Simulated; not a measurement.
# Lu_Ga in GaN (F-43m), charge −1, part 2 of 2

How does the lattice of GaN (F-43m) respond to Lu_Ga at charge −1, and which states lie at the filling edge? The model is a cell of 54 host atoms with 1 Ga taken out and 1 Lu put in.

Plane-wave PAW DFT, r2SCAN; relaxation and single points of a defect supercell at fixed charge in a uniform background.

So far: Starting point; Geometry, r2SCAN.

## 3. Single point on the relaxed structure

Level of this step: plane-wave PAW DFT, r2SCAN; single point of a charged defect supercell on the structure relaxed with r2SCAN; PAW set soft_1.

This run also reports how far each state near the gap is spread, and the spin density at the nuclei.

qm1_M1.point/input.yaml

```yaml
crystal:
  checkpoint: "../qm1_M1.relax.run"
  host: checkpoint
total_charge: -1
basis:
  ecutwfc: 500
  xc_grid: 2
hamiltonian:
  xc: r2scan
  pseudopotentials: { kind: paw, paw: { folder: soft_1 } }
kpoints:
  mp_grid: { grid: [2, 2, 2], shift: [0.5, 0.5, 0.5] }
magnetization:
  spin_polarized: true
  initial_magnetization: 1
  spin_locking: { lock_magnetization: hard }
scf:
  occupations: { method: fixed }
  max_iter: 100
output:
  forces: true
  eigenvalues: true
  charged_corrections:
    epsilon: 6.0
    static_epsilon: 10.56
    defect_position: [0.333333, 0.666667, 0.666667]
  eigenstates: { localisation: true }
  populations: true
  efg: {}
  band_densities: [{ bands: [v1, v1] }, { bands: [c1, c1] }]
  write_density: true
  write_potential: true
  volumetric_format: npy
  elf: true
checkpoint:
  read: "../qm1_M1.relax.run"
  write: "../qm1_M1.point.run"
  compress: false
  write_wavefunctions: false
  write_every: 100000
```

Started as:

```
dft run input.yaml --threads 8 --pin off --max-ram 15073MiB --backend cpu --events-out ev --progress --plain --runs-dir out
```

Numbers of over 12 decimals in the logs are rounded to 6 here.

The program printed:

```text
[...]
crystal.checkpoint: the structure is that of <dir>, a `relax` run, at its step 6: its result, under r2scan at a charge of -1 e; 54 atoms read, 0 with a starting moment; crystal.structure_sha256 for this input is
Lu: projections on atomic orbitals take those of the free atom [Kr 4d10] 4f14 5s2 5p6 5d1 6s2, of charge +0.00 (hamiltonian.pseudopotentials.projection_atoms); the dataset's partial waves leave at most 4.6e-5 of an orbital's norm unspanned inside its sphere
Lu: output.efg is read without spin–orbit coupling, which moves field gradients at and beside such atoms by some per cent and up to a factor of two; PAW files take it under magnetization.noncollinear and magnetization.spin_orbit
[...]
Crystal: 54 atoms, lattice volume = 614.353 Å³
Basis set: ecut = 500 eV, 15593 PW (Γ), exchange–correlation on 144×144×144 points (8 copies of the dense FFT grid, shifted against one another)
Bands: 304, of which v1, the nominal top of the filled ones, is band 250 counted from 1 (249 counted from 0)
Symmetry: 1 space group operations
[...]
k-points: 4 of 8 (time reversal used)
[...]
Stability of the state it starts from, as read at its close in the collinear treatment: not read, because the mixer in use, unlike msr1, does not test its closes by its own steps (another_mixer); its run was given moments
Starting moments: Σ|m| = 1 μB on 54 of 54 sites; this step starts from the density that it was given
[...]
SCF iter   1: F=—  HF=-123703.861447 eV  |F-HF|=—  |Δ(HF+E_count)|=         —  Δρ=5.96e-7 (↑5.89e-7 ↓5.96e-7)  dr2=5.25e-9  dr2_τ=3.65e-11  dr2_m=1.26e-12  M=1.000 μB ∫|m|=1.083 μB  β_m=1.20  ethr=3.42e-12  ⟨swp⟩=3.1  Hψ=5999  notcnv=0
[...]
SCF iter   2: F=-123703.861447 eV  HF=-123703.861447 eV  |F-HF|=4.57e-9  |Δ(HF+E_count)|=   4.45e-9  Δρ=4.60e-7 (↑4.60e-7 ↓4.58e-7)  dr2=3.24e-9  dr2_τ=2.14e-11  dr2_m=9.21e-14  M=1.000 μB ∫|m|=1.083 μB  ethr=1.05e-12  ⟨swp⟩=7.0  Hψ=13821  notcnv=0
SCF 1 converged in 2 iterations: F = -123703.861447 eV  dr2 = 3.24e-9
[...]
this state was not tested for a lower state beside it, because the mixer in use, unlike msr1, does not test its closes by its own steps (another_mixer; see scf.mixing.algorithm and scf.lower_state_search)
SCF converged after 2 iterations
Magnetization: 1.0000 μB (250.0000 up, 249.0000 down)
Absolute magnetization: 1.0390 μB (∫|ρ↑−ρ↓|, with the PAW one-centre terms)
[...]
Per-site moments (μB) at R_I (Å): [(0.00308641, 0.803535), (0.022253, 0.803297), (0.00331383, 0.803553), [... 51 left out ...]
Free energy (F): -123703.861447 eV
[...]
Internal energy: -123703.861447 eV  (E = F + TS)
E sigma→0 (E₀):  -123703.861447 eV
Fermi energy:    13.173359 (↑ 13.641754, ↓ 9.725905) eV
[...]
--- Forces (eV/Å), atoms counted from 1 ---
  atom   1  Ga    -0.00043755     0.00230123     0.00292325
  atom   2  N     -0.00013538    -0.00014515    -0.00030588
  [... 2 atoms left out ...]
  atom   5  Ga    -0.00132492    -0.00124889     0.00211502
  [... 7 atoms left out ...]
  atom  13  Ga    -0.00276465     0.00250497    -0.00093458
  [... 4 atoms left out ...]
  atom  18  N      0.00073321     0.00100456     0.00139145
  [... 2 atoms left out ...]
  atom  21  Ga     0.00204001    -0.00136326    -0.00169375
  [... 1 atom left out ...]
  atom  23  Ga     0.00264585     0.00250359     0.00225615
  [... 6 atoms left out ...]
  atom  30  N      0.00322822     0.00251446     0.00073649
  atom  31  Ga     0.00129793     0.00158885     0.00262943
  [... 2 atoms left out ...]
  atom  34  N      0.00524831     0.00229525     0.00355113
  atom  35  Lu    -0.01691293    -0.01381515    -0.01811053
  atom  36  N     -0.00001335     0.00096379     0.00427384
  [... 18 atoms left out ...]
  max |Σ_I F_I| component: 3.12e-3 eV/Å
--- PAW observables at the nuclei: V_zz in 10²¹ V/m², potentials from the cell's mean, atoms counted from 1 ---
  [... 8 lines on atoms farther from the defect left out ...]
  atom   5  Ga V_zz =    -1.572584   η = 0.9286   by run symmetry: allowed
            electrostatic potential = -4135.660495 V   contact ρ = 191346.237966 e/Å³   contact ρ_s (e/Å³): all electrons +0.782290, valence +0.771248
  [... 14 lines on atoms farther from the defect left out ...]
  atom  13  Ga V_zz =    -1.574880   η = 0.9280   by run symmetry: allowed
[...]
atom  18  N  V_zz =    -5.089945   η = 0.0301   by run symmetry: allowed
[...]
atom  21  Ga V_zz =    -1.575092   η = 0.9279   by run symmetry: allowed
[...]
atom  23  Ga V_zz =    -1.479376   η = 0.9273   by run symmetry: allowed
[...]
atom  30  N  V_zz =    -5.087433   η = 0.0303   by run symmetry: allowed
[...]
atom  31  Ga V_zz =    -1.480912   η = 0.9255   by run symmetry: allowed
[...]
atom  34  N  V_zz =    -5.092109   η = 0.0300   by run symmetry: allowed
[...]
atom  35  Lu V_zz =    +0.465172   η = 0.1365   by run symmetry: allowed
[...]
atom  36  N  V_zz =    -4.983084   η = 0.0003   by run symmetry: allowed
[...]
--- Charged-cell corrections in eV (Makov–Payne, q = -1.000 e, ε = 6.000 of the electrons, 10.560 with the ions) ---
[...]
E_corr1          = +0.407697  (monopole, q²α_M/2εL)
  F Makov-Payne    = n/a  (the rows are of the electrons' constant alone; dft place-levels tells what screens the charge)
[...]
--- Band table (eV; the first three rows and the last of 8) ---
[...]
[... further k-points left out ...]
--- Löwdin populations: 54 sites ---
  site symbol       q [e]    m [muB]
     0     Ga     12.1906     0.0158
     1      N      5.8183     0.0263
  [... 2 atoms left out ...]
     4     Ga     12.1943     0.0137
  [... 7 atoms left out ...]
    12     Ga     12.1942     0.0137
  [... 4 atoms left out ...]
    17      N      5.8022     0.0179
  [... 2 atoms left out ...]
    20     Ga     12.1943     0.0137
  [... 1 atom left out ...]
    22     Ga     12.1934     0.0127
  [... 6 atoms left out ...]
    29      N      5.8022     0.0180
    30     Ga     12.1934     0.0127
  [... 2 atoms left out ...]
    33      N      5.8022     0.0179
    34     Lu     24.1690     0.0196
    35      N      5.8026     0.0174
  [... 18 atoms left out ...]
  spilling = 0.001691 (of n_electrons = 499.000000)
--- Band densities, each state counted as filled ---
  window                                       electrons  max residual (eV)  cut levels
  bands: [v1, v1]                    1.000000 + 1.000000             2.4e-5           0
  bands: [c1, c1]                    1.000000 + 1.000000             2.4e-4           0
```

Elapsed: 36 s, on 8 threads of INTEL XEON PLATINUM 8581C at 2.10GHz (Emerald Rapids), shared host; peak memory 8.1 GiB; 4.1 min of CPU time.

States next to the filling edge at the first k-point, on the run's own zero (eigenstates.tsv). The participation number counts the atoms that a state is spread over, of 54; bands count from 0.

```
spin  band  energy (eV)  occupation  participation  largest share on  share
down   243        9.151        1.00           24.6               N34   0.09
down   244        9.212        1.00            9.6               N36   0.28
down   245        9.373        1.00           22.3               N30   0.13
down   246        9.373        1.00           22.2               N34   0.13
down   247        9.726        1.00           35.1               N44   0.04
down   248        9.726        1.00           35.1               N40   0.04
down   249       12.705        0.00           52.8               N10   0.02
down   250       14.233        0.00           44.0              Lu35   0.06
down   251       14.388        0.00           45.9              Lu35   0.06
down   252       14.388        0.00           46.0              Lu35   0.06
down   253       14.512        0.00           50.6               N10   0.03
  up   244        9.184        1.00            9.2               N36   0.28
  up   245        9.338        1.00           21.8               N30   0.13
  up   246        9.339        1.00           21.7               N34   0.13
  up   247        9.685        1.00           35.1               N44   0.04
  up   248        9.685        1.00           35.2               N40   0.04
  up   249       12.629        1.00           52.7                N4   0.02
  up   250       14.162        0.00           43.9              Lu35   0.06
  up   251       14.326        0.00           45.8              Lu35   0.06
  up   252       14.327        0.00           45.8              Lu35   0.06
  up   253       14.445        0.00           50.5               N10   0.03
  up   254       14.861        0.00           43.7              Lu35   0.05
```

Valence electrons by atom (Löwdin), nearest atoms first, with the excess over far atoms of the same element, which can also hold differences between inequivalent host sites (the log counts sites from 0):

```
atom  distance from the centre (Å)  electrons  excess
Lu35                          0.01     24.169       -
 N36                          2.11      5.803  -0.017
 N18                          2.11      5.802  -0.017
 N34                          2.12      5.802  -0.017
 N30                          2.12      5.802  -0.017
Ga23                          3.21     12.193   0.007
 Ga5                          3.21     12.194   0.007
Ga31                          3.21     12.193   0.007
```

The atoms' spheres hold 0.59 of the 1 μB, none over 0.03 μB.

Contact couplings A = (2/3) μ0 ge μB gN μN ρs / (2S h), for each element's most abundant magnetic isotope:

```
atom  isotope  distance from the centre (Å)  contact spin density (e/Å³)  A (MHz)
 Ga9     69Ga                          5.51                         1.15    183.2
 Ga3     69Ga                          4.50                         1.08    171.6
Ga45     69Ga                          4.50                         1.08    171.6
 Ga7     69Ga                          4.50                         1.08    171.5
Ga15     69Ga                          5.51                         1.06    169.5
Ga27     69Ga                          5.51                         1.06    169.4
Ga11     69Ga                          5.51                         1.06    169.4
Ga39     69Ga                          4.50                        0.998    159.2
 Ga1     69Ga                          4.50                        0.998    159.1
Ga43     69Ga                          4.50                        0.998    159.1
```

Spin density in the ac plane at fractional y = 0.667, through the centre, with atoms of Ga and Lu within 0.45 Å of it.

Ten even steps from '_' (-1.10 × 1e-2 e/Å³) to '@' (0.69 × 1e-2 e/Å³), each cell a mean:
```
--++######**####**==++**********##**--++####**********
****##%%##########**************####****####**********
******############************************************
************####**************************************
**######**************####**************##%%**********
****####****************####************##%%##********
****************##************************************
::**************%%@@**************--..++************--
--++######********%%##********####**--++####******##**
****##%%%%####**************########****##############
********########************########**********######**
**********########**********######**************####**
****@@%%****##%%##************##%%##****%%@@******##**
****%%@@%%****##%%******####****%%%%****##@@%%****####
******####****************##**************####********
__**************--::**************--..**************::
::++####******##**--++**************--++####******##**
****##############************************############
**********######****************************########**
****##******####********************************####**
**##@@@@******##******##%%******##******####****######
****##@@%%****####****##%%##****####****##%%##****####
****************++**********************************++
..**##**********--..++************--..**************--
```
Columns run along a (9.5 Å), rows up along c (9.5 Å). Atoms in or near the plane, at fractional coordinates: Ga at (0.00, 0.00), Ga at (0.00, 0.33), Ga at (0.00, 0.67), Ga at (0.33, 0.00), Ga at (0.33, 0.33), Lu at (0.33, 0.67), Ga at (0.67, 0.00), Ga at (0.67, 0.33), Ga at (0.67, 0.67).

ELF in the ac plane at fractional y = 0.667, through the centre, with atoms of Ga and Lu within 0.45 Å of it. It is the smooth field of the valence electrons, not physical close to the nuclei.

Ten even steps from '_' (0.01) to '@' (0.86), each cell a mean:
```
____..::::--::::______..::::::::::______..::::::::..__
....::::........::....::::..____..::....::::..____..::
====----::____..::----==--::..__..::--------::____..--
##%%%%##++..____..++##%%%%**--....::**%%%%##++::__..==
**%%%%@@##....::..::##@@%%%%**::..::++%%@@@@%%++::..::
--**%%@@%%::==##%%==--##@@%%##--::::::**%%%%@@**::::::
..::**%%##::++@@@@@@**--**%%**--..____::**%%%%**::..__
____::==++::==@@@@%%@@**::==++::..______::==**++::..__
____..::::..::##@@@@@@@@--..::::::______..::::::::..__
....::::..____::**@@@@%%==____....::......::..__....::
--------::______..::----..______..::--------::____..::
**%%%%##++::....::--======--::....--**%%%%##++::....--
++%%@@@@%%++::..::++%%@@@@%%++::..::++%%@@@@%%++::..::
--**@@@@@@**--::::--**%%%%%%**--::::--**@@@@@@**--::::
__::**%%%%**--..__..::**%%%%##--..__..::**%%%%**--..__
____::==**++::..______::++##**--..______::==**++::..__
____..::::::::..______..::----::::______..::::::::::__
....::::..__....::................::......::..__....::
--------::____..::--------::______::--------::____..::
**%%%%##++::....--**##%%##++::__..::**%%%%##++::....--
++%%@@@@%%++::..::++%%@@@@%%++::..::++%%@@%%%%++::..::
--**@@@@@@**::::::::**%%@@@@**--::::--**%%%%@@**::::::
__::**%%%%**--..____::**%%%%**--..____::**%%%%**::____
____::++**++::..______::==**++::..______::==**++::..__
```
Columns run along a (9.5 Å), rows up along c (9.5 Å). Atoms in or near the plane, at fractional coordinates: Ga at (0.00, 0.00), Ga at (0.00, 0.33), Ga at (0.00, 0.67), Ga at (0.33, 0.00), Ga at (0.33, 0.33), Lu at (0.33, 0.67), Ga at (0.67, 0.00), Ga at (0.67, 0.33), Ga at (0.67, 0.67).

Valence density in the ac plane at fractional y = 0.667, through the centre, with atoms of Ga and Lu within 0.45 Å of it. It is the smooth field of the valence electrons, not physical close to the nuclei.

Values in e/Å³, 13 rows by 16 columns, each cell a mean:
```
10  1  0  0  1  9  4  0  0  0  6  8  1  0  0  2
 1  1  0  0  0  0  1  0  0  0  0  1  0  0  0  0
 1  1  1  0  1  0  1  1  0  0  0  1  1  1  0  0
 5  1  1  1  8 14  2  1  1  1 10  3  1  1  1  8
19  1  0  0  5 29 10  1  0  1 15 13  1  0  0  9
 1  1  0  0  0  2  2  0  0  0  0  1  0  0  0  0
 0  1  1  0  0  0  1  1  0  0  0  1  1  0  0  0
 1  1  1  1  1  2  1  1  1  1  2  1  1  1  1  3
22  1  0  0  4 27  4  0  0  1 21 12  1  0  0 12
 4  1  0  0  0  4  2  0  0  0  2  4  1  0  0  1
 0  1  0  0  0  0  1  1  0  0  0  1  1  0  0  0
 1  1  1  0  1  1  1  1  1  0  1  1  1  1  0  1
14  1  1  0  4 22  2  1  0  1 20  6  1  1  1 14
```
Columns run along a (9.5 Å), rows up along c (9.5 Å). Atoms in or near the plane, at fractional coordinates: Ga at (0.00, 0.00), Ga at (0.00, 0.33), Ga at (0.00, 0.67), Ga at (0.33, 0.00), Ga at (0.33, 0.33), Lu at (0.33, 0.67), Ga at (0.67, 0.00), Ga at (0.67, 0.33), Ga at (0.67, 0.67).

From the caveats of place-levels on the r2SCAN run of this state at a 2×2×2 shifted mesh, each cut to its opening words:

- charge −1 (1 μB): it parts from the run at its places by a charge that spreads by about 2.8 Å along one vector (1.3 Å or more is wide), by its potential at epsilon 6, taken for [...]
- charge −1 (1 μB): a band-filling correction moves a carrier to the host's band edge, which changes its energy by -1.523 eV
- charge −1 (1 μB): flagged: stability check not made

## 4. Results

| Quantity | Value |
| --- | --- |
| charge | −1 |
| total moment | 1.00 μB, locked in the input |
| energy gained in the first finished relaxation of this state as set up | 2.92 eV, from the randomly displaced start |
| largest displacement from the ideal sites | 0.17 Å |
| neighbours of Lu35 | N 2.11, N 2.11, N 2.11, N 2.11, Ga 3.21, Ga 3.21, Ga 3.21, Ga 3.21, Ga 3.21, Ga 3.21, Ga 3.21, Ga 3.21, Ga 3.21, Ga 3.21 Å |
| move of Lu35 off its site | 0.00 Å |
| states at the filling edge | highest filled above lowest empty |

In words: At charge −1 the cell relaxes by 2.92 eV from its start (a figure that depends in part on that start) in its first finished relaxation; after the last one (r2SCAN) atoms stand up to 0.17 Å from the ideal sites. place-levels (r2SCAN) holds charge −1 at 1 μB, and puts (0/−1) at 2.20 eV (with band filling) above the valence top, with a gap of 2.17 eV. The energy fell by 2.919 eV from the randomly displaced start; against the sites as typed, N34 ends farthest off, by 0.17 Å, once the mean shift is taken out. Against a neutral run at the same places, place-levels reads the difference in charge as wide (2.81 Å where it is widest against the cell, wide from 1.35 Å); the carrier so read can be that of either run. Under r2SCAN at a 2×2×2 shifted mesh, the highest filled level lies above the lowest empty one, over k-points or spin channels, which fixed occupations don't describe. Under r2SCAN at a 2×2×2 shifted mesh, the place-levels run that reads this state adds a band-filling term of -1.52 eV, which it does where it finds carriers beyond a band edge of the host. Under r2SCAN the spin or a carrier reads as spread out; as far as it is, those hyperfine couplings shrink as the cell grows and aren't those of a centre alone. Limits: r2SCAN makes the gap too small and tends to spread out bound carriers; spin–orbit coupling, which can matter with heavy atoms, is left out.

[Logs are printed without paths, hosts, clocks, repeated set-up lines and the standing remarks that a program may print on its own settings, such as how far it seeks lower states.]

[Hosts, paths, dates, database ids (printed as entryN), source tags and the programs' standing remarks are cut or masked in the printed files.]

[A defect's name tells the site on which it was built; relaxed atoms can leave that site.]

[For some hosts the program warned that the k-mesh of the response run may be too coarse for force constants and the static dielectric constant; such warnings are not shown here.]
